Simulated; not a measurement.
## Strain and the band edges of TiO2

Aim: how do the band edges of TiO2 move and split under small strains? The cell was relaxed beforehand at this level; its volume lies 1.2 % under that of the starting entry.

Program: an electronic-structure code. Level of theory: DFT PBEsol, scalar-relativistic, plane waves, PAW; PAW set soft_1. Results are calculated unless marked as measured.

### 1. The structure

Symmetry: Pnma, No. 62, orthorhombic system. The conventional cell has a = 9.389 Å, b = 2.945 Å, c = 4.899 Å, α = 90.00°, β = 90.00°, γ = 90.00°. Nearest to Ti lie 6 O at 1.88 to 2.08 Å. Nearest to O lie 3 Ti at 1.88 to 2.01 Å. O has 3 Ti at 1.90 to 2.08 Å nearest. Farther neighbours and most contacts between anions are not listed.

### 2. Tight relaxation

The runs that follow take small differences, which need a base closer to rest than an ordinary relaxation gives.

Input file input.yaml:

```yaml
crystal:
  lattice:
    - [9.3887422199, 0.0, 0.0]
    - [0.0, 2.9454593365, 0.0]
    - [0.0, 0.0, 4.8992027628]
  atoms:
    - { symbol: Ti, position: [0.1368354903, 0.25, 0.9228663358] }
    - { symbol: Ti, position: [0.8631645097, 0.75, 0.0771336642] }
    - { symbol: Ti, position: [0.3631645097, 0.75, 0.4228663358] }
    - { symbol: Ti, position: [0.6368354903, 0.25, 0.5771336642] }
    - { symbol: O, position: [0.2662035836, 0.25, 0.6310322709] }
    - { symbol: O, position: [0.7337964164, 0.75, 0.3689677291] }
    - { symbol: O, position: [0.2337964164, 0.75, 0.1310322709] }
    - { symbol: O, position: [0.7662035836, 0.25, 0.8689677291] }
    - { symbol: O, position: [0.9720921057, 0.25, 0.2054918388] }
    - { symbol: O, position: [0.0279078943, 0.75, 0.7945081612] }
    - { symbol: O, position: [0.5279078943, 0.75, 0.7054918388] }
    - { symbol: O, position: [0.4720921057, 0.25, 0.2945081612] }
kpoints:
  mp_grid: { grid: [4, 8, 6] }
hamiltonian:
  xc: pbesol
  pseudopotentials: { kind: paw, paw: { folder: soft_1 }, xc_functional: pbe }
scf:
  occupations: { method: fixed }
output:
  forces: true
  stress: true
  eigenvalues: true
basis:
  ecutwfc: 600.0
relax:
  adjacent_minimum: "off"
  f_tol: 0.001
  max_steps: 60
  cell: { stress_tol: 0.01 }
```

Run with:

```console
> dft run input.yaml --threads 4 --pin off --max-ram 16384MiB --backend cpu --events-out ev --progress --plain --runs-dir out
```

Numbers of over 12 decimals in the logs are rounded to 6 here.

What it wrote:

```text
Engine: dft, aarch64-unknown-linux-gnu
Pseudopotentials: kind: paw
Pseudopotential: Ti, paw, valence charge 12, recommended cutoff 420 eV (normal), soft_1/Ti.paw
Pseudopotential: O, paw, valence charge 6, recommended cutoff 420 eV (normal), soft_1/O.paw
Functional definition: PBEsol
  exchange = pbesol_x
  correlation = pbesol_c
Crystal: 12 atoms, lattice volume = 135.483 Å³
[...]
- { symbol: O, position: [0.733796, 0.75, 0.3689677291] }
    - { symbol: O, position: [0.233796, 0.75, 0.1310322709] }
    - { symbol: O, position: [0.766204, 0.250000, 0.868968] }
    - { symbol: O, position: [0.9720921057, 0.250000, 0.2054918388] }
    - { symbol: O, position: [0.027908, 0.75, 0.7945081612] }
    - { symbol: O, position: [0.5279078943, 0.75, 0.7054918388] }
    - { symbol: O, position: [0.4720921057, 0.250000, 0.2945081612] }
[key lines of the parts left out:]
SCF converged after 9 iterations
Free energy (F): -14398.888423 eV
Fermi energy:    7.173340 eV
P = ⅓ Tr σ = -0.0004 GPa (-0.004 kbar)
```

Run time: 35 s. Hardware: 4 threads of Arm Neoverse V2, shared host; peak memory 1 GiB.

Little changed from the start: no atom moved by 0.005 Å and no cell edge by 0.1 %.

Numbers from this step:

* free energy: -14398.8884 eV
* pressure: -4.21e-4 GPa
* energy per atom: -1199.9074 eV
* volume per atom: 11.29 Å³/atom
* VBM k: 0, 0, 0
* CBM k: 0, 0.25, 0
* gap on the ground-state mesh: 2.572 eV
* direct gap on the ground-state mesh: 2.718 eV

### 3. Effective masses

The curvature is taken from levels at small steps around each extremum, in 13 directions and at two step lengths.

input.yaml: that of step 2 with these lines changed.

```diff
@@ -24,13 +24,24 @@
 scf:
-  occupations: { method: fixed }
+  occupations: { method: gaussian, width: 0.01 }
+  n_extra_bands: 18
 output:
-  forces: true
-  stress: true
   eigenvalues: true
+  eigenstates:
+    kpoints:
+      - [0.0, 0.258478368, 0.0]
+      - [0.011954118, 0.258478368, 0.0]
+      - [0.0, 0.262228643, 0.0]
+      - [0.0, 0.258478368, 0.006237859]
+      - [0.008452838, 0.261130213, 0.0]
+      - [0.008452838, 0.255826523, 0.0]
+      - [0.008452838, 0.258478368, 0.004410832]
+      - [0.008452838, 0.258478368, -0.004410832]
+      [... 151 more points cut here ...]
 basis:
   ecutwfc: 600.0
-relax:
-  adjacent_minimum: "off"
-  f_tol: 0.001
-  max_steps: 60
-  cell: { stress_tol: 0.01 }
+checkpoint:
+  read: start.run
+  write: ck
+  compress: false
+  write_wavefunctions: false
+  write_every: 100000
```

What it wrote:

```text
Warning: checkpoint.read: basis.xc_grid differs: saved 2, current 1 (points along each axis for each point of the dense box; where the key is left out runs that use forces, runs that use the stress, dielectric runs by a finite field, finite-displacement phonons, runs of phonons.displacement_patterns under a GGA or a meta-GGA, phonons by method: dfpt, dielectric runs by the response, runs on support functions, runs on [...]
[...]
--- Band table (eV; the first three rows and the last of 60) ---
  k-point 0: bands = [... 44 lower, 6.5733, 6.9827, 7.0851, 7.1733, 9.8915, 10.0011, 10.1928, 10.3402, ... 14 higher]
  k-point 1: bands = [... 44 lower, 6.5500, 6.8238, 6.9412, 7.0355, 9.9390, 10.0541, 10.2225, 10.3856, ... 14 higher]
  k-point 2: bands = [... 44 lower, 6.3484, 6.4925, 6.6670, 6.7992, 10.0469, 10.2001, 10.2610, 10.2753, ... 14 higher]
  k-point 59: bands = [... 44 lower, 6.4273, 6.4273, 6.4273, 6.4273, 10.2623, 10.2623, 10.2623, 10.2623, ... 14 higher]
[key lines of the parts left out:]
SCF converged after 2 iterations
Free energy (F): -14398.888482 eV
Fermi energy:    8.459279 eV
```

Wall time 39 s (4 threads); peak memory 1.4 GiB.

This step gave:

- free energy: -14398.8885 eV
- gap: 2.567 eV
- least direct gap at the extrema: 2.710 eV

Principal masses from central differences at 0.008 and 0.03 1/Å; none where several bands meet, where no mass tensor could be fitted or where the gap at the point is too small for a parabola. Band extrema:

```csv
band,point,k1,k2,k3,valleys in the zone,degeneracy,E - E_VBM (eV),direct gap there (eV),m1 (m_e),m2 (m_e),m3 (m_e),DOS mass of one valley (m_e),conductivity mass (m_e),non-parabolicity (1/eV)
conduction,Γ-Y 0.52,0,0.2585,0,2,1,2.567,2.809,1.4,2.5,7.58,2.98,2.41,-
conduction,Γ-Y 0.15,0,0.077,0,2,1,2.709,2.71,1.97,3.91,5.44,3.47,3.16,-
valence,Γ-Y 0.18,0,0.0886,0,2,1,0,2.71,1.16,1.44,8.29,2.4,1.79,-
```

The refined gap is 2.567 eV, 4 meV under the value on the ground-state mesh, which misses an extremum.

### 4. Strained cell: uniform, +0.5 %

Uniform scaling of the cell gives the volume potentials and the stiffness against it.

The cell differs from the one that the last finished run ended in (a 9.389 → 9.436 Å, b 2.945 → 2.960 Å, c 4.899 → 4.924 Å).

Input file input.yaml:

```yaml
crystal:
  lattice:
    - [9.435685931, 0.0, 0.0]
    - [0.0, 2.9601866332, 0.0]
    - [0.0, 0.0, 4.9236987766]
  atoms:
    - { symbol: Ti, position: [0.1368354903, 0.25, 0.9228663358] }
    - { symbol: Ti, position: [0.8631645097, 0.75, 0.0771336642] }
    - { symbol: Ti, position: [0.3631645097, 0.75, 0.4228663358] }
    - { symbol: Ti, position: [0.6368354903, 0.25, 0.5771336642] }
    - { symbol: O, position: [0.2662035836, 0.25, 0.6310322709] }
    - { symbol: O, position: [0.7337964164, 0.75, 0.3689677291] }
    - { symbol: O, position: [0.2337964164, 0.75, 0.1310322709] }
    - { symbol: O, position: [0.7662035836, 0.25, 0.8689677291] }
    - { symbol: O, position: [0.9720921057, 0.25, 0.2054918388] }
    - { symbol: O, position: [0.0279078943, 0.75, 0.7945081612] }
    - { symbol: O, position: [0.5279078943, 0.75, 0.7054918388] }
    - { symbol: O, position: [0.4720921057, 0.25, 0.2945081612] }
kpoints:
  mp_grid: { grid: [2, 6, 4] }
hamiltonian:
  xc: pbesol
  pseudopotentials: { kind: paw, paw: { folder: soft_1 }, xc_functional: pbe }
scf:
  occupations: { method: gaussian, width: 0.01 }
  n_extra_bands: 11
output:
  forces: true
  stress: true
  eigenvalues: true
  eigenstates:
    kpoints:
      - [0.0, -0.258478368, 0.0]
      - [0.0, -0.077011096, 0.0]
      - [0.0, -0.088618798, 0.0]
  write_potential: true
  volumetric_format: npy
basis:
  ecutwfc: 600.0
relax:
  adjacent_minimum: "off"
  f_tol: 0.002
  max_steps: 30
```

What it wrote:

```text
[...]
- { symbol: O, position: [0.268217, 0.25, 0.643657] }
    - { symbol: O, position: [0.731783, 0.750000, 0.356343] }
    - { symbol: O, position: [0.231783, 0.750000, 0.143657] }
    - { symbol: O, position: [0.768217, 0.25, 0.856343] }
    - { symbol: O, position: [0.968544, 0.25, 0.201003] }
    - { symbol: O, position: [0.031456, 0.750000, 0.798997] }
    - { symbol: O, position: [0.531456, 0.750000, 0.701003] }
    - { symbol: O, position: [0.468544, 0.25, 0.298997] }
[key lines of the parts left out:]
SCF converged after 8 iterations
Free energy (F): -14398.879363 eV
Fermi energy:    8.287324 eV
P = ⅓ Tr σ = -1.4036 GPa (-14.036 kbar)
```

It took 56 s on 4 threads; peak memory 0.77 GiB; 3.7 min of CPU time.

Relaxation path:

```csv
step,energy less that of the first step (eV),largest force component (eV/Å)
1,0.0000,0.1925
2,-0.0073,0.0741
3,-0.0100,0.0249
4,-0.0108,0.0788
5,-0.0113,0.0163
6,-0.0113,0.0156
7,-0.0103,0.1264
8,-0.0115,0.0052
9,-0.0116,0.0009
```

Relaxation step 7 was tried and not accepted.

The run keeps the 8 symmetry operations that it works with, so distortions that break them were not tested.

The atoms that moved most (Å):

```csv
atom,dx,dy,dz,length
O6,-0.019,0.000,-0.062,0.065
O5,0.019,0.000,0.062,0.065
O7,-0.019,0.000,0.062,0.065
O8,0.019,0.000,-0.062,0.065
Ti4,0.007,0.000,-0.048,0.048
Ti3,-0.007,0.000,0.048,0.048
Ti2,-0.007,0.000,-0.048,0.048
Ti1,0.007,0.000,0.048,0.048
```

Final coordinates:

```xyz
12
Lattice="9.4357 0.0000 0.0000 0.0000 2.9602 0.0000 0.0000 0.0000 4.9237" Properties=species:S:1:pos:R:3 pbc="T T T"
Ti    1.2983    0.7400    4.5917
Ti    8.1374    2.2201    0.3320
Ti    3.4195    2.2201    2.1298
Ti    6.0162    0.7400    2.7939
O     2.5308    0.7400    3.1692
O     6.9049    2.2201    1.7545
O     2.1870    2.2201    0.7073
O     7.2487    0.7400    4.2164
O     9.1389    0.7400    0.9897
O     0.2968    2.2201    3.9340
O     5.0147    2.2201    3.4515
O     4.4210    0.7400    1.4722
```

A gap read on the k-mesh alone can miss the band edges.

From the run's Fermi level; bands 1 to 48 are filled. Levels at the listed points:

```csv
k1,k2,k3,band 46 (eV),band 47 (eV),band 48 (eV),band 49 (eV),band 50 (eV),band 51 (eV)
0,-0.2585,0,-1.906,-1.826,-1.539,1.236,1.604,1.716
0,-0.077,0,-1.655,-1.421,-1.302,1.377,1.541,1.56
0,-0.0886,0,-1.701,-1.427,-1.302,1.378,1.53,1.562
```

The pressure is -1.40 GPa.

### 5. Strained cell: uniform, -0.5 %

The opposite sign, so that central differences cancel the even orders.

The cell differs from the one that the last finished run ended in (a 9.436 → 9.342 Å, b 2.960 → 2.931 Å, c 4.924 → 4.875 Å).

input.yaml: that of step 4 with these lines changed.

```diff
@@ -2,5 +2,5 @@
   lattice:
-    - [9.435685931, 0.0, 0.0]
-    - [0.0, 2.9601866332, 0.0]
-    - [0.0, 0.0, 4.9236987766]
+    - [9.3417985088, 0.0, 0.0]
+    - [0.0, 2.9307320398, 0.0]
+    - [0.0, 0.0, 4.874706749]
   atoms:
```

What it wrote:

```text
[...]
Crystal: 12 atoms, lattice volume = 133.461 Å³
Basis set: ecut = 600 eV, 4457 PW (Γ), exchange–correlation on 150×48×80 points (8 copies of the dense FFT grid, shifted against one another)
Bands: 59, of which v1, the nominal top of the filled ones, is band 48 counted from 1 (47 counted from 0)
Symmetry: 8 space group operations
[...]
- { symbol: O, position: [0.264153, 0.25, 0.618312] }
    - { symbol: O, position: [0.735847, 0.75, 0.381688] }
    - { symbol: O, position: [0.235847, 0.75, 0.118312] }
    - { symbol: O, position: [0.764153, 0.25, 0.881688] }
    - { symbol: O, position: [0.975672, 0.25, 0.209620] }
    - { symbol: O, position: [0.024328, 0.75, 0.790380] }
    - { symbol: O, position: [0.524328, 0.75, 0.709620] }
    - { symbol: O, position: [0.475672, 0.25, 0.290380] }
[key lines of the parts left out:]
SCF converged after 5 iterations
Free energy (F): -14398.879485 eV
Fermi energy:    8.703261 eV
P = ⅓ Tr σ = 1.3859 GPa (13.859 kbar)
```

Run time: 51 s. Hardware: 4 threads; peak memory 0.75 GiB; 3.3 min of CPU time.

Step by step:

```csv
step,energy less that of the first step (eV),largest force component (eV/Å)
1,0.0000,0.2009
2,-0.0075,0.0761
3,-0.0106,0.0250
4,-0.0119,0.0194
5,-0.0121,0.0232
6,-0.0123,0.0111
7,-0.0123,0.0010
8,-0.0123,0.0010
```

Forces are held to the 8 operations that the run works with; a distortion that breaks them can't arise in this run.

The atoms that moved most (Å):

```csv
atom,dx,dy,dz,length
O8,-0.019,0.000,0.062,0.065
O5,-0.019,0.000,-0.062,0.065
O6,0.019,0.000,0.062,0.065
O7,0.019,0.000,-0.062,0.065
Ti1,-0.008,0.000,-0.048,0.048
Ti3,0.008,0.000,-0.048,0.048
Ti4,-0.008,0.000,0.048,0.048
Ti2,0.008,0.000,0.048,0.048
```

The relaxed structure:

```cif
data_structure
_symmetry_space_group_name_H-M 'P 1'
_symmetry_Int_Tables_number 1
_cell_length_a 9.3418
_cell_length_b 2.9307
_cell_length_c 4.8747
_cell_angle_alpha 90.000
_cell_angle_beta 90.000
_cell_angle_gamma 90.000
_cell_volume 133.46
loop_
_atom_site_label
_atom_site_type_symbol
_atom_site_fract_x
_atom_site_fract_y
_atom_site_fract_z
_atom_site_occupancy
Ti1 Ti 0.13603 0.25000 0.91304 1
Ti2 Ti 0.86397 0.75000 0.08696 1
Ti3 Ti 0.36397 0.75000 0.41304 1
Ti4 Ti 0.63603 0.25000 0.58696 1
O5 O 0.26415 0.25000 0.61831 1
O6 O 0.73585 0.75000 0.38169 1
O7 O 0.23585 0.75000 0.11831 1
O8 O 0.76415 0.25000 0.88169 1
O9 O 0.97567 0.25000 0.20962 1
O10 O 0.02433 0.75000 0.79038 1
O11 O 0.52433 0.75000 0.70962 1
O12 O 0.47567 0.25000 0.29038 1
```

From the run's Fermi level; bands 1 to 48 are filled. Levels at the listed points:

```csv
k1,k2,k3,band 46 (eV),band 47 (eV),band 48 (eV),band 49 (eV),band 50 (eV),band 51 (eV)
0,-0.2585,0,-1.906,-1.819,-1.578,1.271,1.651,1.778
0,-0.077,0,-1.66,-1.4,-1.334,1.409,1.593,1.599
0,-0.0886,0,-1.705,-1.407,-1.334,1.41,1.569,1.611
```

The pressure is 1.39 GPa.

### 6. Strained cell: along x, +0.5 %

A stretch along x gives the potentials and stresses for that axis.

The cell differs from the one that the last finished run ended in (a 9.342 → 9.436 Å, b 2.931 → 2.945 Å, c 4.875 → 4.899 Å).

input.yaml: that of step 5 with these lines changed.

```diff
@@ -2,5 +2,5 @@
   lattice:
-    - [9.3417985088, 0.0, 0.0]
-    - [0.0, 2.9307320398, 0.0]
-    - [0.0, 0.0, 4.874706749]
+    - [9.435685931, 0.0, 0.0]
+    - [0.0, 2.9454593365, 0.0]
+    - [0.0, 0.0, 4.8992027628]
   atoms:
```

What it wrote:

```text
[...]
Crystal: 12 atoms, lattice volume = 136.161 Å³
Basis set: ecut = 600 eV, 4549 PW (Γ), exchange–correlation on 160×48×80 points (8 copies of the dense FFT grid, shifted against one another)
Bands: 59, of which v1, the nominal top of the filled ones, is band 48 counted from 1 (47 counted from 0)
Symmetry: 8 space group operations
[...]
- { symbol: O, position: [0.267753, 0.25, 0.638475] }
    - { symbol: O, position: [0.732247, 0.750000, 0.361525] }
    - { symbol: O, position: [0.232247, 0.750000, 0.138475] }
    - { symbol: O, position: [0.767753, 0.25, 0.861525] }
    - { symbol: O, position: [0.970224, 0.25, 0.204066] }
    - { symbol: O, position: [0.029776, 0.750000, 0.795934] }
    - { symbol: O, position: [0.529776, 0.750000, 0.704066] }
    - { symbol: O, position: [0.470224, 0.25, 0.295934] }
[key lines of the parts left out:]
SCF converged after 7 iterations
Free energy (F): -14398.887013 eV
Fermi energy:    8.410281 eV
P = ⅓ Tr σ = -0.3505 GPa (-3.505 kbar)
```

The job ended after 48 s (4 threads; peak memory 0.75 GiB).

Step by step:

```csv
step,energy less that of the first step (eV),largest force component (eV/Å)
1,0.0000,0.0589
2,-0.0010,0.0339
3,-0.0021,0.0233
4,-0.0021,0.0371
5,-0.0022,0.0048
6,-0.0022,0.0048
7,-0.0022,0.0027
8,-0.0022,0.0007
```

Forces are held to the 8 operations that the run works with; a distortion that breaks them can't arise in this run.

The atoms that moved most (Å):

```csv
atom,dx,dy,dz,length
O5,0.015,0.000,0.036,0.039
O7,-0.015,0.000,0.036,0.039
O6,-0.015,0.000,-0.036,0.039
O8,0.015,0.000,-0.036,0.039
Ti2,-0.002,0.000,-0.025,0.025
Ti3,-0.002,0.000,0.025,0.025
Ti4,0.002,0.000,-0.025,0.025
Ti1,0.002,0.000,0.025,0.025
```

The relaxed structure:

```cif
data_structure
_symmetry_space_group_name_H-M 'P 1'
_symmetry_Int_Tables_number 1
_cell_length_a 9.4357
_cell_length_b 2.9455
_cell_length_c 4.8992
_cell_angle_alpha 90.000
_cell_angle_beta 90.000
_cell_angle_gamma 90.000
_cell_volume 136.16
loop_
_atom_site_label
_atom_site_type_symbol
_atom_site_fract_x
_atom_site_fract_y
_atom_site_fract_z
_atom_site_occupancy
Ti1 Ti 0.13709 0.25000 0.92799 1
Ti2 Ti 0.86291 0.75000 0.07201 1
Ti3 Ti 0.36291 0.75000 0.42799 1
Ti4 Ti 0.63709 0.25000 0.57201 1
O5 O 0.26775 0.25000 0.63848 1
O6 O 0.73225 0.75000 0.36152 1
O7 O 0.23225 0.75000 0.13848 1
O8 O 0.76775 0.25000 0.86152 1
O9 O 0.97022 0.25000 0.20407 1
O10 O 0.02978 0.75000 0.79593 1
O11 O 0.52978 0.75000 0.70407 1
O12 O 0.47022 0.25000 0.29593 1
```

From the run's Fermi level; bands 1 to 48 are filled. Levels at the listed points:

```csv
k1,k2,k3,band 46 (eV),band 47 (eV),band 48 (eV),band 49 (eV),band 50 (eV),band 51 (eV)
0,-0.2585,0,-1.896,-1.819,-1.54,1.251,1.637,1.751
0,-0.077,0,-1.651,-1.397,-1.312,1.396,1.573,1.586
0,-0.0886,0,-1.696,-1.404,-1.311,1.398,1.555,1.593
```

### 7. Strained cell: along x, -0.5 %

The same strain reversed: the difference of the two runs gives the linear term.

The cell differs from the one that the last finished run ended in (a 9.436 → 9.342 Å).

input.yaml: that of step 6 with these lines changed.

```diff
@@ -2,3 +2,3 @@
   lattice:
-    - [9.435685931, 0.0, 0.0]
+    - [9.3417985088, 0.0, 0.0]
     - [0.0, 2.9454593365, 0.0]
```

What it wrote:

```text
[...]
Crystal: 12 atoms, lattice volume = 134.806 Å³
Basis set: ecut = 600 eV, 4493 PW (Γ), exchange–correlation on 150×48×80 points (8 copies of the dense FFT grid, shifted against one another)
Bands: 59, of which v1, the nominal top of the filled ones, is band 48 counted from 1 (47 counted from 0)
Symmetry: 8 space group operations
[...]
- { symbol: O, position: [0.264692, 0.25, 0.623764] }
    - { symbol: O, position: [0.735308, 0.750000, 0.376236] }
    - { symbol: O, position: [0.235308, 0.750000, 0.123764] }
    - { symbol: O, position: [0.764692, 0.25, 0.876236] }
    - { symbol: O, position: [0.973921, 0.25, 0.206801] }
    - { symbol: O, position: [0.026079, 0.750000, 0.793199] }
    - { symbol: O, position: [0.526079, 0.750000, 0.706801] }
    - { symbol: O, position: [0.473921, 0.25, 0.293199] }
[key lines of the parts left out:]
SCF converged after 7 iterations
Free energy (F): -14398.887075 eV
Fermi energy:    8.573882 eV
P = ⅓ Tr σ = 0.3283 GPa (3.283 kbar)
```

Wall time 37 s (4 threads); peak memory 0.75 GiB.

Relaxation path:

```csv
step,energy less that of the first step (eV),largest force component (eV/Å)
1,0.0000,0.0572
2,-0.0010,0.0324
3,-0.0021,0.0251
4,-0.0022,0.0177
5,-0.0023,0.0037
6,-0.0023,0.0015
```

Forces are held to the 8 operations that the run works with; a distortion that breaks them can't arise in this run.

The atoms that moved most (Å):

```csv
atom,dx,dy,dz,length
O7,0.014,0.000,-0.036,0.038
O8,-0.014,0.000,0.036,0.038
O5,-0.014,0.000,-0.036,0.038
O6,0.014,0.000,0.036,0.038
Ti1,-0.002,0.000,-0.025,0.025
Ti2,0.002,0.000,0.025,0.025
Ti4,-0.002,0.000,0.025,0.025
Ti3,0.002,0.000,-0.025,0.025
```

Final coordinates:

```
Ti O
1.0
     9.34180    0.00000    0.00000
     0.00000    2.94546    0.00000
     0.00000    0.00000    4.89920
Ti O
4 8
Direct
  0.13658 0.25000 0.91779
  0.86342 0.75000 0.08221
  0.36342 0.75000 0.41779
  0.63658 0.25000 0.58221
  0.26469 0.25000 0.62376
  0.73531 0.75000 0.37624
  0.23531 0.75000 0.12376
  0.76469 0.25000 0.87624
  0.97392 0.25000 0.20680
  0.02608 0.75000 0.79320
  0.52608 0.75000 0.70680
  0.47392 0.25000 0.29320
```

From the run's Fermi level; bands 1 to 48 are filled. Levels at the listed points:

```csv
k1,k2,k3,band 46 (eV),band 47 (eV),band 48 (eV),band 49 (eV),band 50 (eV),band 51 (eV)
0,-0.2585,0,-1.915,-1.828,-1.573,1.255,1.621,1.744
0,-0.077,0,-1.662,-1.423,-1.321,1.394,1.562,1.582
0,-0.0886,0,-1.707,-1.429,-1.322,1.393,1.551,1.582
```

(Part 1 of 2 ends here.)

[Launcher and loader lines and one remark on files are left out of these logs.]

[Logs are printed without paths, hosts, clocks, repeated set-up lines and the standing remarks that a program may print on its own settings, such as how far it seeks lower states.]

[Hosts, paths, dates, database ids (printed as entryN), source tags and the programs' standing remarks are cut or masked in the printed files.]
